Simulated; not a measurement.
## The hydrogen on a lattice site H_O in MgO (Fm-3m) at charge −1

How does the lattice of MgO (Fm-3m) respond to H_O at charge −1, and which states lie at the filling edge? The model is a cell of 54 host atoms with 1 O taken out and 1 H put in.

Main program and level: unnamed code; plane-wave PAW DFT, r2SCAN; relaxation and single points of a defect supercell at fixed charge in a uniform background.

Report form: the programs' logs are mostly left out.

## (1) The structure

The cell holds 54 atoms: 27 Mg, 26 O and 1 H. Its edges and angles: a = 8.919 Å, b = 8.919 Å, c = 8.919 Å, α = 60.0°, β = 60.0°, γ = 60.0°. It derives from MgO (space group Fm-3m). Nearest the centre at fractional (0.500, 0.500, 0.500): H28 at 0.00 Å, Mg51 at 2.10 Å, Mg47 at 2.10 Å, Mg35 at 2.10 Å, Mg45 at 2.10 Å, Mg29 at 2.10 Å, Mg33 at 2.10 Å, O26 at 2.97 Å. The cell carries charge −1.

Coordinates:

```xyz
54
Lattice="0.0000 6.3066 6.3066 6.3066 0.0000 6.3066 6.3066 6.3066 0.0000" Properties=species:S:1:pos:R:3 pbc="T T T"
Mg    0.0000    0.0000    0.0000
O     2.1022    2.1022    2.1022
Mg    2.1022    2.1022    0.0000
O     4.2044    4.2044    2.1022
Mg    4.2044    4.2044    0.0000
O     6.3066    6.3066    2.1022
Mg    2.1022    0.0000    2.1022
O     4.2044    2.1022    4.2044
Mg    4.2044    2.1022    2.1022
O     6.3066    4.2044    4.2044
Mg    6.3066    4.2044    2.1022
O     8.4088    6.3066    4.2044
Mg    4.2044    0.0000    4.2044
O     6.3066    2.1022    6.3066
Mg    6.3066    2.1022    4.2044
O     8.4088    4.2044    6.3066
Mg    8.4088    4.2044    4.2044
O    10.5110    6.3066    6.3066
Mg    0.0000    2.1022    2.1022
O     2.1022    4.2044    4.2044
Mg    2.1022    4.2044    2.1022
O     4.2044    6.3066    4.2044
Mg    4.2044    6.3066    2.1022
O     6.3066    8.4088    4.2044
Mg    2.1022    2.1022    4.2044
O     4.2044    4.2044    6.3066
Mg    4.2044    4.2044    4.2044
H     6.3066    6.3066    6.3066
Mg    6.3066    6.3066    4.2044
O     8.4088    8.4088    6.3066
Mg    4.2044    2.1022    6.3066
O     6.3066    4.2044    8.4088
Mg    6.3066    4.2044    6.3066
O     8.4088    6.3066    8.4088
Mg    8.4088    6.3066    6.3066
O    10.5110    8.4088    8.4088
Mg    0.0000    4.2044    4.2044
O     2.1022    6.3066    6.3066
Mg    2.1022    6.3066    4.2044
O     4.2044    8.4088    6.3066
Mg    4.2044    8.4088    4.2044
O     6.3066   10.5110    6.3066
Mg    2.1022    4.2044    6.3066
O     4.2044    6.3066    8.4088
Mg    4.2044    6.3066    6.3066
O     6.3066    8.4088    8.4088
Mg    6.3066    8.4088    6.3066
O     8.4088   10.5110    8.4088
Mg    4.2044    4.2044    8.4088
O     6.3066    6.3066   10.5110
Mg    6.3066    6.3066    8.4088
O     8.4088    8.4088   10.5110
Mg    8.4088    8.4088    8.4088
O    10.5110   10.5110   10.5110
```

The host's dielectric constants go in as inputs: 3.23 for the electrons alone, 10.09 with the ions, from a response run on this crystal (DFPT, PBEsol) at that run's own cell.

The cell's shortest repeat is 8.9 Å.

## (2) Relaxation, r2SCAN

Random displacements of about 0.05 Å break the site symmetry at the start, so that the relaxation can reach a distorted minimum if there is one. Forces are taken at one point at (¼, ¼, ¼). The cell holds 1 electron more than the neutral one, with a uniform background that keeps it neutral on the whole.

File qm1.relax/input.yaml:

```yaml
crystal:
  lattice:
    - [0.0, 2.10219755, 2.10219755]
    - [2.10219755, 0.0, 2.10219755]
    - [2.10219755, 2.10219755, 0.0]
  atoms:
    - { symbol: Mg, position: [0.0, 0.0, 0.0] }
    - { symbol: O, position: [0.5, 0.5, 0.5] }
  supercell: [3, 3, 3]
  defects: [{ substitution: { at: 27, symbol: H } }]
total_charge: -1
basis:
  ecutwfc: 500
  xc_grid: 2
hamiltonian:
  xc: r2scan
kpoints:
  mp_grid: { grid: [1, 1, 1], shift: [0.25, 0.25, 0.25] }
scf:
  occupations: { method: fixed }
  max_iter: 60
output:
  forces: true
  charged_corrections: { epsilon: 3.23, static_epsilon: 10.09 }
relax:
  f_tol: 0.02
  max_steps: 80
  random_displacement: { amplitude: 0.05, seed: 9508 }
checkpoint:
  write: "../qm1.relax.run"
  compress: false
  write_wavefunctions: true
  write_every: 100000
```

On the command line:

```
dft run input.yaml --threads 4 --pin off --max-ram 7536MiB --backend cpu --events-out ev --progress --plain --runs-dir out
```

Wall time 2.3 min (4 threads of Arm Neoverse V1, shared host); peak memory 1.5 GiB.

Step by step:

```
step  energy less that of the first step (eV)  largest force component (eV/Å)
   1                                   0.0000                          1.3825
   2                                  -0.7101                          0.5428
   3                                  -1.0425                          0.1766
   4                                  -1.0791                          0.2226
   5                                  -1.1683                          0.2847
   6                                  -1.3384                          0.3955
   7                                  -1.5412                          0.3833
   8                                  -1.6696                          0.3448
   9                                  -1.7397                          0.3666
  10                                  -1.7978                          0.2781
  11                                  -1.8099                          0.4441
  12                                  -1.8256                          0.0980
  13                                  -1.8312                          0.0151
  14                                  -1.8312                          0.0151
```

The atoms that moved most (Å, from the sites as typed, ahead of the random displacement, the mean shift of all atoms taken out):

```
atom      dx      dy      dz  length
 H28  -0.856  -0.856  -0.856   1.483
 O10   0.106  -0.093  -0.093   0.169
 O22  -0.093   0.106  -0.093   0.169
 O26  -0.093  -0.093   0.106   0.169
Mg27   0.080   0.080   0.080   0.138
 O46   0.016   0.039   0.039   0.058
 O34   0.039   0.016   0.039   0.058
 O30   0.039   0.039   0.016   0.058
```

The largest force component ends at 0.0151 eV/Å, within the tolerance of 0.02 eV/Å. The energy fell by 1.83 eV, counted from the randomly displaced start.

Neighbours of H28 at the end:

```
atom  distance (Å)
Mg33         1.730
Mg29         1.730
Mg45         1.731
Mg27         2.020
 O10         2.124
 O26         2.124
 O22         2.124
Mg35         3.217
Mg47         3.217
Mg51         3.217
```

## (3) Single point on the relaxed structure

Defect states can disperse in a cell of this size, so the energy is taken again at a 2×2×2 shifted mesh, on the relaxed structure. This run also reports how far each state near the gap is spread.

The sampling is now a 2×2×2 shifted mesh.

File qm1.point/input.yaml:

```yaml
crystal:
  checkpoint: "../qm1.relax.run"
  host: checkpoint
total_charge: -1
basis:
  ecutwfc: 500
  xc_grid: 2
hamiltonian:
  xc: r2scan
kpoints:
  mp_grid: { grid: [2, 2, 2], shift: [0.5, 0.5, 0.5] }
scf:
  occupations: { method: fermi_dirac, width: 0.01 }
  max_iter: 60
output:
  forces: true
  eigenvalues: true
  charged_corrections:
    epsilon: 3.23
    static_epsilon: 10.09
    defect_position: [0.5, 0.5, 0.5]
  eigenstates: { localisation: true }
  populations: true
  band_densities: [{ bands: [v1, v1] }, { bands: [c1, c1] }]
  write_density: true
  write_potential: true
  volumetric_format: npy
checkpoint:
  read: "../qm1.relax.run"
  write: "../qm1.point.run"
  compress: false
  write_wavefunctions: false
  write_every: 100000
```

Wall time 70 s (4 threads); peak memory 3.4 GiB.

Under r2SCAN at a 2×2×2 shifted mesh the largest force component on this structure is 0.13 eV/Å, so it isn't at rest in these settings.

From eigenstates.tsv, first k-point; energies on the run's zero. The participation number counts the atoms that a state is spread over, of 54; bands count from 0.

```
spin  band  energy (eV)  occupation  participation  largest share on  share
both   208        7.286        2.00           23.7               O10   0.09
both   209        7.286        2.00           23.6               O26   0.09
both   210        7.572        2.00           20.8               O22   0.09
both   211        7.572        2.00           20.8               O48   0.09
both   212        8.686        2.00            6.3               H28   0.32
both   213       12.025        2.00           10.6               H28   0.19
both   214       14.147        0.00           51.6                O6   0.03
both   215       15.311        0.00           16.9              Mg33   0.12
both   216       15.312        0.00           16.9              Mg45   0.10
both   217       15.882        0.00           49.3                O2   0.03
both   218       16.329        0.00           49.4              Mg27   0.03
```

Under r2SCAN at the first k-point of a 2×2×2 shifted mesh, the highest filled state is spread over 11 of 54 atoms, and the lowest empty one, 2.12 eV above it, is spread over 52 of 54 atoms.

Valence electrons by atom (Löwdin), nearest atoms first, with the excess over far atoms of the same element, which can also hold differences between inequivalent host sites (the log counts sites from 0):

```
atom  distance from the centre (Å)  electrons  excess
 H28                          1.48      1.743       -
Mg33                          2.08      8.490   0.050
Mg45                          2.09      8.490   0.050
Mg29                          2.09      8.490   0.050
Mg51                          2.10      8.683   0.242
Mg35                          2.10      8.682   0.242
Mg47                          2.11      8.683   0.242
 O32                          2.98      7.427   0.000
```

Smooth density of the highest filled band in the ac plane at fractional y = 0.500, through the centre, with atoms of O within 0.45 Å of it.

Ten steps, logarithmic in the rise over the least value, from '0' (0.00 Å⁻³) to '9' (0.15 Å⁻³), each cell a mean:
```
2221000001344322100000012
2333000000245432100000001
1245320000147632100121000
0135663000368731100132100
0001685012169950000133100
0000353134435751000001100
0000010356665320000000000
1000002467888753100000001
2210012467899986410001112
3441111257899998631312222
3465531124789999853774532
2366872243478999863797753
2124873467546899975487654
2101452478864689886244233
2100110368985468876411002
1000000257875246765310000
0000000024554214543100000
0000000000122102221331000
0012100000367521102675100
0002200000379731001576200
0000220000036630000125521
1000010000014652000003432
2100000001112453100001332
2210000001222233210001122
```
Columns run along a (8.9 Å), rows up along c (8.9 Å). Atoms in or near the plane, at fractional coordinates: O at (0.17, 0.17), O at (0.14, 0.51), O at (0.17, 0.84), O at (0.51, 0.14), O at (0.50, 0.84), O at (0.84, 0.17), O at (0.84, 0.50), O at (0.84, 0.84).

Smooth density of the lowest empty band in the ac plane at fractional y = 0.500, through the centre, with atoms of O within 0.45 Å of it.

Ten steps, logarithmic in the rise over the least value, from '_' (0.000 Å⁻³) to '@' (0.057 Å⁻³), each cell a mean:
```
++++==------==----..__....::::::::......::--==++**
++==----::::--==--....----::::--::..__::--::--==++
==--==####++::----..==####**--::--::..++####----==
==::==%%@@%%==::------##@@%%++::--::..==##%%**::--
----::**@@%%++::====::++####++..::--::::++####--..
----::::++**----++**++------::__::----::::--==::..
::------::::--++**##**++--..____::------::..____..
::::----==++**####%%####++==::..::::--------::::::
......::--++**##%%%%%%##**++--..........::::----::
....==++----**####%%####**++==--::____..----::::::
::::++%%%%--==**######**++++====--::__--****==::::
::::++%%@@**::==******++====++++++==::==%%%%##--::
::::==**##**::::==++++====++**##****==::##%%##--..
::--::--==--__..--==++++++**########**----++++::__
::------::....::----==++****##%%%%##**++--::..__..
::::------------------==++####%%%%##**++==----::::
::......::--====--::::::==**########++==----------
::__..::::::--==--::____..--++****++--::--::::--==
--..==##**--::----::__==**==::++++==::**%%##--::==
==::==%%%%**::::--::::**%%%%++::====::**@@@@##::--
====::**%%##==..----::++%%%%##::----::--%%%%##----
++++==::==++--__::------++**++::::----::--++==--==
++++++==::..__..::----::::--::....--------::--==++
**++++====----::::::::::::::::..::::------====++++
```
Columns run along a (8.9 Å), rows up along c (8.9 Å). Atoms in or near the plane, at fractional coordinates: O at (0.17, 0.17), O at (0.14, 0.51), O at (0.17, 0.84), O at (0.51, 0.14), O at (0.50, 0.84), O at (0.84, 0.17), O at (0.84, 0.50), O at (0.84, 0.84).

Electrostatic potential energy in the ac plane at fractional y = 0.500, through the centre, with atoms of O within 0.45 Å of it. With pseudopotentials it is smooth inside the atoms' cores, unlike the true potential.

Values in eV, 13 rows by 16 columns, each cell a mean:
```
 10   9   7  10   9  10  10   6  10  10  10  11   8   9  10   9
 11  -3 -27 -10  10  10   7 -24 -21   6  10  11 -14 -25   0  10
 10   8 -17 -24   5  11  11  -5 -25  -5  11  10   2 -23 -17  10
 10  10  10   8  11  11  10  11   9  10  11   9  10   9   8  11
 11  10  11  10   9  10  11  12  12  10  10  11  10  11  10  10
 11 -12 -16   6  10  10  13  14  14  12  10  11  -7 -13   6  10
 11  -3 -30 -16  12  11  12  14  14  14  12  11  -4 -31 -19  10
 10  10   6   4  11  11   8  11  13  13  12  10  10   3   0  10
 10  10  11  10   9  10  10  11  11  10  10  11  11  11  10  10
 10   6  -2   8   9   9  11   8  10  10   9  11   2   2  10   9
 11  -1 -31 -21   9  11   9 -20 -23   4  11  11 -13 -32 -10  11
 10  10  -3 -15   6  10  10  -1 -24 -10  11  10   8 -11 -11  10
 10   9  10  10  10  10  10  11  10   9  11  10  10  11  10  11
```
Columns run along a (8.9 Å; values clipped at the 3rd and 97th percentile), rows up along c (8.9 Å). Atoms in or near the plane, at fractional coordinates: O at (0.17, 0.17), O at (0.14, 0.51), O at (0.17, 0.84), O at (0.51, 0.14), O at (0.50, 0.84), O at (0.84, 0.17), O at (0.84, 0.50), O at (0.84, 0.84).

## (4) One more run at this charge

A result that moves with a numerical setting isn't converged in it, so settings are changed against the first run's last step.

File qm1.try0/input.yaml:

```yaml
crystal:
  lattice:
    - [0.0, 6.30659265, 6.30659265]
    - [6.30659265, 0.0, 6.30659265]
    - [6.30659265, 6.30659265, 0.0]
  atoms:
    - { symbol: Mg, position: [0.0017673, 0.00061859, 0.00187486] }
    - { symbol: O, position: [0.16851965, 0.16738565, 0.16861265] }
[... 9 atom lines left out ...]
    - { symbol: O, position: [0.16710114, 0.50040325, 0.83638422] }
[... 3 atom lines left out ...]
    - { symbol: O, position: [0.16709824, 0.83516707, 0.50161702] }
[... 11 atom lines left out ...]
    - { symbol: H, position: [0.43250981, 0.43141484, 0.43264985] }
    - { symbol: Mg, position: [0.33499597, 0.33386553, 0.6666362] }
[... 2 atom lines left out ...]
    - { symbol: O, position: [0.50151245, 0.83517289, 0.16719965] }
    - { symbol: Mg, position: [0.33501627, 0.66539415, 0.33512461] }
[... 1 atom line left out ...]
    - { symbol: Mg, position: [0.34036684, 0.66577333, 0.66700084] }
[... 4 atom lines left out ...]
    - { symbol: O, position: [0.836336, 0.16594591, 0.50162496] }
[... 3 atom lines left out ...]
    - { symbol: O, position: [0.83631401, 0.50037933, 0.16720445] }
    - { symbol: Mg, position: [0.66653529, 0.33387363, 0.33513965] }
[... 1 atom line left out ...]
    - { symbol: Mg, position: [0.666909, 0.33921218, 0.66700716] }
[... 3 atom lines left out ...]
    - { symbol: Mg, position: [0.66692819, 0.66578283, 0.34042862] }
[... 2 atom lines left out ...]
    - { symbol: O, position: [0.83518438, 0.83404419, 0.83528739] }
  host:
    repeats: [3, 3, 3]
    atoms:
      - { symbol: Mg, position: [0.0, 0.0, 0.0] }
      - { symbol: O, position: [0.5, 0.5, 0.5] }
total_charge: -1
basis:
  ecutwfc: "550 eV"
  xc_grid: 2
hamiltonian:
  xc: r2scan
kpoints:
  mp_grid: { grid: [1, 1, 1], shift: [0.25, 0.25, 0.25] }
scf:
  occupations: { method: fixed }
  max_iter: 60
output:
  forces: true
  eigenvalues: true
  charged_corrections:
    epsilon: 3.23
    static_epsilon: 10.09
    defect_position: [0.5, 0.5, 0.5]
```

Wall time 20 s (4 threads); peak memory 1.5 GiB; 74 s of CPU time.

The change under test: basis.ecutwfc = "550 eV" (was 500). Keys that steer the run, such as step limits, occupations and the start, can differ too, as the input shows.

The energy moves by -0.046 eV against the sound run on this structure.

From the caveats of place-levels on the r2SCAN run of this state at a 2×2×2 shifted mesh, each cut to its opening words:

- charge −1: its alignment with the host at atomic sites is doubtful: the cell is too small to show whether the defect's potential has decayed: take a larger one

## (5) What came out

```
charge                                                                 : −1
total moment                                                           : none, the run has no spin polarisation
energy gained in the first finished relaxation of this state as set up : 1.83 eV, from the randomly displaced start
largest displacement from the ideal sites                              : 1.48 Å
neighbours of H28                                                      : Mg 1.73, Mg 1.73, Mg 1.73, Mg 2.02, O 2.12, O 2.12, O 2.12 Å
move of H28 off its site                                               : 1.48 Å
highest filled state at the first k-point                              : spread over 11 of 54 atoms
lowest empty state at the first k-point                                : 2.12 eV above it, spread over 52 of 54 atoms
```

What this shows: At charge −1 the cell relaxes by 1.83 eV from its start (a figure that depends in part on that start) in its first finished relaxation; after the last one (r2SCAN) atoms stand up to 1.48 Å from the ideal sites; at the first k-point the highest filled state is spread over 11 of 54 atoms and the lowest empty one lies 2.12 eV above it. place-levels (r2SCAN) holds charge −1 at 0 μB, and puts (0/−1) at 5.96 eV above the valence top, with a gap of 5.68 eV. The energy fell by 1.831 eV from the randomly displaced start; against the sites as typed, H28 ends farthest off, by 1.48 Å, once the mean shift is taken out. H28 ends 1.48 Å from where it was put, so the defect's name tells the start alone. Against a neutral run at the same places, place-levels reads the difference in charge as narrow (0.64 Å where it is widest against the cell, wide from 1.26 Å); the carrier so read can be that of either run. Limits: the images are only 8.9 Å apart; r2SCAN makes the gap too small and tends to spread out bound carriers; force components of up to 0.13 eV/Å remain in a run at the final settings.

[Logs are printed without paths, hosts, clocks, repeated set-up lines and the standing remarks that a program may print on its own settings, such as how far it seeks lower states.]

[Hosts, paths, dates, database ids (printed as entryN), source tags and the programs' standing remarks are cut or masked in the printed files.]

[A defect's name tells the site on which it was built; relaxed atoms can leave that site.]

[For some hosts the program warned that the k-mesh of the response run may be too coarse for force constants and the static dielectric constant; such warnings are not shown here.]
